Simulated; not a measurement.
**AlP (F-43m): birefringence under uniaxial strain**

Cubic AlP (F-43m) is strained along the cube axis z = [001] with x and y held fixed, and the static electronic response is computed along x and z.

Symmetry: F-43m, No. 216, cubic system. The conventional cell has a = 5.451 Å, b = 5.451 Å, c = 5.451 Å, α = 90.00°, β = 90.00°, γ = 90.00°. P on site c has 4 Al at 2.36 Å as nearest neighbours. Al on site a is surrounded by 4 P at 2.36 Å.

Method: PBE, independent particles, k-mesh 8×8×8 with interpolation inside its cells, Gaussian parameter 0.1 eV.

Launch of the response step: `dft run input.yaml --threads 4 --pin off --max-ram 8192MiB --backend cpu --events-out ev --progress --plain --runs-dir out`. The series took 27 s in all, on 4 threads of Arm Neoverse V1, on a shared host.

```tsv
strain along z (%)	ε∞ along x	ε∞ along z	ε_z − ε_x
-2.0	8.7379	8.6111	-0.1268
-1.0	8.7176	8.6528	-0.0648
+0.0	8.7022	8.7022	+0.0000
+1.0	8.6916	8.7592	+0.0677
+2.0	8.6857	8.8239	+0.1382
+3.0	?	?	?
```

To first order the splitting is linear in the strain, ε_z − ε_x = −ε² (p₁₁ − p₁₂) · strain.

Working, on the rows shown:

| x = strain | y = ε_z − ε_x |
| --- | --- |
| -0.02 | -0.1268 |
| -0.01 | -0.0648 |
| 0 | 0 |
| 0.01 | 0.0677 |
| 0.02 | 0.1382 |

Means: x̄ = 4.4409e-17, ȳ = 0.00286. Σ(x − x̄)(y − ȳ) = 0.006625, Σ(x − x̄)² = 0.001. Slope = 0.006625 / 0.001 = 6.625; intercept = ȳ − slope · x̄ = 0.00286. The line misses the rows shown by at most 0.0029.

Q: Fill in the last column of the withheld row.

A: At x = 0.03 the line gives y = 0.20161. The run gave +0.2114, so the extrapolation is off by 0.0098, 3 % of the range in the table.

Between the rows on either side of x = 0 the slope is (0.0677 − -0.0648) / (0.01 − (-0.01)) = 6.625. So p₁₁ − p₁₂ = −6.63 / 8.70² = -0.087, and 1 % of strain gives n_z − n_x = +0.0112. These are long-wavelength values at fixed fractional positions; over small gaps they hang strongly on the gap. The cell comes from an older database entry, whose edges can be off by a per cent or so. Excitons are left out and so are local fields; PBE gaps are as a rule too small.

[Logs are printed without paths, hosts, clocks, repeated set-up lines and the standing remarks that a program may print on its own settings, such as how far it seeks lower states.]
